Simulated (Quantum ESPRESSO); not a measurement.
# Monolayer GaS: surface electronic structure

Wanted: the bands by layer, the work function or ionisation potential, and valence spectra of monolayer GaS.

Calculated with Quantum ESPRESSO 7.5; DFT, PBE, plane waves, ultrasoft GBRV pseudopotentials, scalar-relativistic, in the first sound run; inputs show where later runs differ.

### 1. The starting structure

It takes space group P6_3/mmc (No. 194, hexagonal). Conventional cell: a = 3.585 Å, b = 3.585 Å, c = 15.500 Å, α = 90.00°, β = 90.00°, γ = 120.00°. Ga has 3 S at 2.34 Å and 1 Ga at 2.48 Å nearest. S has 3 Ga at 2.34 Å nearest. Farther neighbours and most contacts between anions are not listed.

### 2. The crystal that the slab is cut from: self-consistent run

The crystal itself, as given and without relaxation, is the reference for what the surface changes.

Input file scf.in:

```
&control
  calculation = 'scf'
  prefix = 'pes'
  outdir = './tmp'
  pseudo_dir = './pp'
  tprnfor = .true.
  tstress = .true.
/
&system
  ibrav = 0
  nat = 8
  ntyp = 2
  ecutwfc = 40.0
  ecutrho = 200.0
  occupations = 'smearing'
  nbnd = 62
  smearing = 'fd'
  degauss = 0.00147
/
&electrons
  conv_thr = 8e-09
  mixing_beta = 0.5
  electron_maxstep = 120
/
ATOMIC_SPECIES
Ga 69.7230 ga_pbe_v1.4.uspp.F.UPF
S 32.0600 s_pbe_v1.4.uspp.F.UPF
CELL_PARAMETERS angstrom
 3.585000000 0.000000000 0.000000000
 -1.792500000 3.104701073 0.000000000
 0.000000000 0.000000000 15.500000000
ATOMIC_POSITIONS crystal
Ga 0.666666667 0.333333333 0.830000000
Ga 0.333333333 0.666666667 0.330000000
Ga 0.666666667 0.333333333 0.670000000
Ga 0.333333333 0.666666667 0.170000000
S 0.666666667 0.333333333 0.400000000
S 0.333333333 0.666666667 0.900000000
S 0.666666667 0.333333333 0.100000000
S 0.333333333 0.666666667 0.600000000
K_POINTS automatic
12 12 2 0 0 0
```

Started as:

```bash
$ OMP_NUM_THREADS=1 mpirun -n 8 pw.x -nk 8 -in scf.in > scf.out
```

The log of the run:

```text
Program PWSCF v.7.5 starts

     This program is part of the open-source Quantum ESPRESSO suite
     for quantum simulation of materials; please cite
         "P. Giannozzi et al., J. Phys.:Condens. Matter 21 395502 (2009);
         "P. Giannozzi et al., J. Phys.:Condens. Matter 29 465901 (2017);
         "P. Giannozzi et al., J. Chem. Phys. 152 154105 (2020);
          URL
     in publications or presentations arising from this work. More details at

     Parallel version (MPI & OpenMP), running on       8 processor cores
     Number of MPI processes:                 8
     Threads/MPI process:                     1

     MPI processes distributed on     1 nodes
     189495 MiB available memory on the printing compute node when the environment starts

     Current dimensions of program PWSCF are:
     Max number of different atomic species (ntypx) = 10
     Max number of k-points (npk) =  40000
     Max angular momentum in pseudopotentials (lmaxx) =  4
     Message from routine setup:
     using ibrav=0 with symmetry is DISCOURAGED, use correct ibrav instead

     K-points division:     npool     =       8
     Subspace diagonalization in iterative solution of the eigenvalue problem:
     a serial algorithm will be used

     G-vector sticks info
     --------------------
     sticks:   dense  smooth     PW     G-vecs:    dense   smooth      PW
     Sum         637     511    151                55679    39891    6599

     Using Slab Decomposition

     bravais-lattice index     =            0
     lattice parameter (alat)  =       6.7747  a.u.
     unit-cell volume          =    1164.2259 (a.u.)^3
     number of atoms/cell      =            8
     number of atomic types    =            2
     number of electrons       =       100.00
     number of Kohn-Sham states=           62
     kinetic-energy cutoff     =      40.0000  Ry
     charge density cutoff     =     200.0000  Ry
     scf convergence threshold =      8.0E-09
     mixing beta               =       0.5000
     number of iterations used =            8  plain     mixing
     Exchange-correlation=  SLA  PW   PBX  PBC
                           (   1   4   3   4   0   0   0)

     celldm(1)=   6.774668  celldm(2)=   0.000000  celldm(3)=   0.000000
     celldm(4)=   0.000000  celldm(5)=   0.000000  celldm(6)=   0.000000

     crystal axes: (cart. coord. in units of alat)
               a(1) = (   1.000000   0.000000   0.000000 )
               a(2) = (  -0.500000   0.866025   0.000000 )
               a(3) = (   0.000000   0.000000   4.323570 )

     reciprocal axes: (cart. coord. in units 2 pi/alat)
               b(1) = (  1.000000  0.577350 -0.000000 )
               b(2) = (  0.000000  1.154701  0.000000 )
               b(3) = (  0.000000 -0.000000  0.231290 )

     PseudoPot. # 1 for Ga read from file:
     ./pp/ga_pbe_v1.4.uspp.F.UPF
     Pseudo is Ultrasoft + core correction, Zval = 19.0
     Generated by new atomic code, or converted to UPF format
     Using radial grid of  871 points,  6 beta functions with:
                l(1) =   0
                l(2) =   0
                l(3) =   1
                l(4) =   1
                l(5) =   2
                l(6) =   2
     Q(r) pseudized with  8 coefficients,  rinner =    1.250   1.250   1.250
                                                       1.250   1.250

     PseudoPot. # 2 for S  read from file:
     ./pp/s_pbe_v1.4.uspp.F.UPF
     Pseudo is Ultrasoft + core correction, Zval =  6.0
     Generated by new atomic code, or converted to UPF format
     Using radial grid of  907 points,  6 beta functions with:
                l(1) =   0
                l(2) =   0
                l(3) =   1
                l(4) =   1
                l(5) =   2
                l(6) =   2
     Q(r) pseudized with  8 coefficients,  rinner =    1.300   1.300   1.300
                                                       1.300   1.300

     atomic species   valence    mass     pseudopotential
     Ga               19.00    69.72300     Ga( 1.00)
     S                 6.00    32.06000     S ( 1.00)

     24 Sym. Ops., with inversion, found (12 have fractional translation)

   Cartesian axes

     site n.     atom                  positions (alat units)
         1        Ga     tau(   1) = (   0.5000000   0.2886751   3.5885635  )
         2        Ga     tau(   2) = (  -0.0000000   0.5773503   1.4267782  )
         3        Ga     tau(   3) = (   0.5000000   0.2886751   2.8967922  )
         4        Ga     tau(   4) = (  -0.0000000   0.5773503   0.7350070  )
         5        S      tau(   5) = (   0.5000000   0.2886751   1.7294282  )
         6        S      tau(   6) = (  -0.0000000   0.5773503   3.8912134  )
         7        S      tau(   7) = (   0.5000000   0.2886751   0.4323570  )
         8        S      tau(   8) = (  -0.0000000   0.5773503   2.5941423  )

     number of k points=    38  Fermi-Dirac smearing, width (Ry)=  0.0015
                       cart. coord. in units 2pi/alat
        k(    1) = (   0.0000000   0.0000000   0.0000000), wk =   0.0069444
        k(    2) = (   0.0000000   0.0000000  -0.1156452), wk =   0.0069444
        k(    3) = (   0.0000000   0.0962250   0.0000000), wk =   0.0416667
        k(    4) = (   0.0000000   0.0962250  -0.1156452), wk =   0.0416667
        k(    5) = (   0.0000000   0.1924501   0.0000000), wk =   0.0416667
        k(    6) = (   0.0000000   0.1924501  -0.1156452), wk =   0.0416667
        k(    7) = (   0.0000000   0.2886751   0.0000000), wk =   0.0416667
        k(    8) = (   0.0000000   0.2886751  -0.1156452), wk =   0.0416667
        k(    9) = (   0.0000000   0.3849002   0.0000000), wk =   0.0416667
        k(   10) = (   0.0000000   0.3849002  -0.1156452), wk =   0.0416667
        k(   11) = (   0.0000000   0.4811252   0.0000000), wk =   0.0416667
        k(   12) = (   0.0000000   0.4811252  -0.1156452), wk =   0.0416667
        k(   13) = (   0.0000000  -0.5773503   0.0000000), wk =   0.0208333
        k(   14) = (   0.0000000  -0.5773503  -0.1156452), wk =   0.0208333
        k(   15) = (   0.0833333   0.1443376   0.0000000), wk =   0.0416667
        k(   16) = (   0.0833333   0.1443376  -0.1156452), wk =   0.0416667
[...]
k(   31) = (   0.1666667   0.5773503   0.0000000), wk =   0.0416667
        k(   32) = (   0.1666667   0.5773503  -0.1156452), wk =   0.0416667
        k(   33) = (   0.2500000   0.4330127   0.0000000), wk =   0.0416667
        k(   34) = (   0.2500000   0.4330127  -0.1156452), wk =   0.0416667
        k(   35) = (   0.2500000   0.5292377   0.0000000), wk =   0.0833333
[...]
5.5469   6.9749   8.6175   9.3165   9.8115  10.0196  11.6177  11.6177
    11.7342  11.7342  12.7273  12.7273  12.9228  12.9229

          k = 0.0000 0.0000-0.1156 (  4954 PWs)   bands (ev):

   -87.3144 -87.3144 -87.3144 -87.3144 -87.3133 -87.3133 -87.3133 -87.3133
   -87.2749 -87.2749 -87.2625 -87.2625  -7.9322  -7.9322  -7.7979  -7.7979
    -7.7979  -7.7979  -7.7453  -7.7453  -7.7453  -7.7453  -7.7118  -7.7118
    -7.7118  -7.7118  -7.6970  -7.6970  -7.5741  -7.5741  -7.5741  -7.5741
    -7.1673  -7.1673  -6.7997  -6.7997   0.2339   0.2339   2.8668   2.8668
     5.3742   5.3742   5.3742   5.3742   5.5170   5.5170   5.5170   5.5170
     6.2502   6.2502   9.0579   9.0579   9.8974   9.8974  11.6715  11.6715
    11.6715  11.6715  12.8290  12.8290  12.8290  12.8290

          k = 0.0000 0.0962 0.0000 (  4969 PWs)   bands (ev):

   -87.3145 -87.3145 -87.3145 -87.3143 -87.3134 -87.3133 -87.3133 -87.3133
   -87.2753 -87.2749 -87.2627 -87.2626  -7.9446  -7.9371  -7.8197  -7.8163
[...]
11.7640  11.8652  12.4480  12.7142  12.9459  13.1382

          k = 0.0000 0.0962-0.1156 (  4944 PWs)   bands (ev):

[...]
11.8111  11.8111  12.5878  12.5878  13.0448  13.0449

          k = 0.0000 0.1925 0.0000 (  4942 PWs)   bands (ev):

[...]
11.9641  12.0914  12.1211  12.3600  13.5242  13.6741

          k = 0.0000 0.1925-0.1156 (  4956 PWs)   bands (ev):

[...]
12.1058  12.1058  12.1740  12.1740  13.5990  13.5990

          k = 0.0000 0.2887 0.0000 (  4966 PWs)   bands (ev):

[...]
12.0456  12.1247  12.2494  12.3664  14.1996  14.2577

          k = 0.0000 0.2887-0.1156 (  4994 PWs)   bands (ev):

[...]
11.9586  11.9586  12.3066  12.3066  14.2295  14.2296

          k = 0.0000 0.3849 0.0000 (  4980 PWs)   bands (ev):

[...]
11.6987  11.7480  12.2058  12.4660  14.3544  14.4012

          k = 0.0000 0.3849-0.1156 (  4972 PWs)   bands (ev):

[...]
11.6077  11.6077  12.3258  12.3258  14.2973  14.6205

          k = 0.0000 0.4811 0.0000 (  4988 PWs)   bands (ev):

[...]
11.2665  11.3648  12.1155  12.4612  13.8782  14.3754

          k = 0.0000 0.4811-0.1156 (  5002 PWs)   bands (ev):

[...]
11.3335  11.3335  12.2697  12.2697  14.3608  14.7354

          k = 0.0000-0.5774 0.0000 (  5018 PWs)   bands (ev):

[...]
10.9895  11.2434  12.0757  12.4481  13.6676  14.3455

          k = 0.0000-0.5774-0.1156 (  4976 PWs)   bands (ev):

[...]
11.2466  11.2466  12.2401  12.2401  14.7474  14.7486

          k = 0.0833 0.1443 0.0000 (  4959 PWs)   bands (ev):

[...]
12.0807  12.0881  12.1636  12.5007  12.9029  13.2710

          k = 0.0833 0.1443-0.1156 (  4960 PWs)   bands (ev):

[...]
12.0719  12.0719  12.3626  12.3626  13.0963  13.0963

          k = 0.0833 0.2406 0.0000 (  4963 PWs)   bands (ev):

[...]
k = 0.0833 0.2406-0.1156 (  4972 PWs)   bands (ev):

[...]
k = 0.0833 0.3368 0.0000 (  4975 PWs)   bands (ev):

[...]
k = 0.0833 0.3368-0.1156 (  4970 PWs)   bands (ev):

[...]
k = 0.0833 0.4330 0.0000 (  4975 PWs)   bands (ev):

[...]
k = 0.0833 0.4330-0.1156 (  4970 PWs)   bands (ev):

[...]
k = 0.0833 0.5292 0.0000 (  4988 PWs)   bands (ev):

[...]
k = 0.0833 0.5292-0.1156 (  4984 PWs)   bands (ev):

[...]
k = 0.1667 0.2887 0.0000 (  4973 PWs)   bands (ev):

[...]
k = 0.1667 0.2887-0.1156 (  4970 PWs)   bands (ev):

[...]
k = 0.1667 0.3849 0.0000 (  4965 PWs)   bands (ev):

[...]
k = 0.1667 0.3849-0.1156 (  4954 PWs)   bands (ev):

[...]
k = 0.1667 0.4811 0.0000 (  4981 PWs)   bands (ev):

[...]
k = 0.1667 0.4811-0.1156 (  4974 PWs)   bands (ev):

[...]
k = 0.1667 0.5774 0.0000 (  4994 PWs)   bands (ev):

[...]
k = 0.1667 0.5774-0.1156 (  4974 PWs)   bands (ev):

[...]
k = 0.2500 0.4330 0.0000 (  4953 PWs)   bands (ev):

[...]
k = 0.2500 0.4330-0.1156 (  4972 PWs)   bands (ev):

[...]
12.2911  12.2911  12.8557  12.8557  13.9770  13.9770

          k = 0.2500 0.5292 0.0000 (  4979 PWs)   bands (ev):

[...]
11.6457  12.5138  12.8613  13.1401  13.8061  14.0613

          k = 0.2500 0.5292-0.1156 (  4988 PWs)   bands (ev):

[...]
12.1456  12.1456  12.9885  12.9885  13.9528  13.9528

          k = 0.3333 0.5774 0.0000 (  4977 PWs)   bands (ev):

[...]
5.0305   5.0305   8.7525   9.2779  10.1438  10.1438  11.2321  11.2321
    11.3978  12.6548  13.5795  13.5795  14.4460  14.4461

          k = 0.3333 0.5774-0.1156 (  5004 PWs)   bands (ev):

   -87.3147 -87.3147 -87.3147 -87.3147 -87.3139 -87.3139 -87.3139 -87.3139
   -87.2750 -87.2750 -87.2625 -87.2625  -8.0906  -8.0906  -8.0319  -8.0319
    -7.8388  -7.8388  -7.8020  -7.8020  -7.7170  -7.7170  -7.6909  -7.6909
    -7.6876  -7.6876  -7.6108  -7.6108  -7.5993  -7.5993  -7.4570  -7.4570
    -5.1478  -5.1478  -5.0522  -5.0522  -0.3160  -0.3160   0.4974   0.4974
     2.0548   2.0548   2.4828   2.4828   4.0161   4.0161   4.4263   4.4263
     5.1449   5.1449   8.9803   8.9803  10.0362  10.0362  11.3819  11.3819
    11.9921  11.9921  13.5742  13.5742  14.7015  14.8836

     the Fermi energy is     7.8696 ev

!    total energy              =   -1758.13285059 Ry
     estimated scf accuracy    <          2.0E-09 Ry
     smearing contrib. (-TS)   =      -0.00000000 Ry
     internal energy E=F+TS    =   -1758.13285059 Ry

     The total energy is F=E-TS. E is the sum of the following terms:
     one-electron contribution =   -1778.52270537 Ry
     hartree contribution      =     922.13249302 Ry
     xc contribution           =    -228.03367730 Ry
     ewald contribution        =    -673.70896093 Ry

     convergence has been achieved in  12 iterations

     Forces acting on atoms (cartesian axes, Ry/au):

     atom    1 type  1   force =    -0.00000000    0.00000000   -0.00955140
     atom    2 type  1   force =     0.00000000    0.00000000   -0.00955140
     atom    3 type  1   force =    -0.00000000   -0.00000000    0.00955140
     atom    4 type  1   force =     0.00000000   -0.00000000    0.00955140
     atom    5 type  2   force =     0.00000000    0.00000000    0.00187588
     atom    6 type  2   force =    -0.00000000   -0.00000000    0.00187588
     atom    7 type  2   force =     0.00000000    0.00000000   -0.00187588
     atom    8 type  2   force =    -0.00000000   -0.00000000   -0.00187588

     Total force =     0.019468     Total SCF correction =     0.000532

     Computing stress (Cartesian axis) and pressure

          total   stress  (Ry/bohr**3)                   (kbar)     P=       17.62
   0.00014183  -0.00000000   0.00000000           20.86       -0.00        0.00
  -0.00000000   0.00014183   0.00000000           -0.00       20.86        0.00
   0.00000000  -0.00000000   0.00007568            0.00       -0.00       11.13

     XML data file, charge density, pseudopotentials, collected wavefunctions

     Called by init_run:

     Called by electrons:

     Called by c_bands:

     Called by *egterg:

     Called by h_psi:
                                        0.00s GPU  (     242 calls)

     General routines

     Parallel routines

=------------------------------------------------------------------------------=
   JOB DONE.
=------------------------------------------------------------------------------=
```

The job ended after 41 s (8 MPI ranks of Arm Neoverse V2, shared host).

This step gave:

```yaml
free_energy: -23920.6160 eV
fermi_energy: 7.870 eV
pressure: 1.762 GPa
gap_on_the_k_mesh: 1.581 eV
```

At this level the gap is 1.58 eV on the k-mesh of the self-consistent run, which can miss the band edges.

(Continued in part 2 of 9.)

[Logs are printed without paths, hosts, clocks, repeated set-up lines and the standing remarks that a program may print on its own settings, such as how far it seeks lower states.]

[Hosts, paths, dates, database ids (printed as entryN), source tags and the programs' standing remarks are cut or masked in the printed files.]

[Maps of the electrostatic potential energy from the unnamed code leave out the sawtooth potential of an applied field or a dipole correction, so their vacuum need not be flat; work functions include it.]
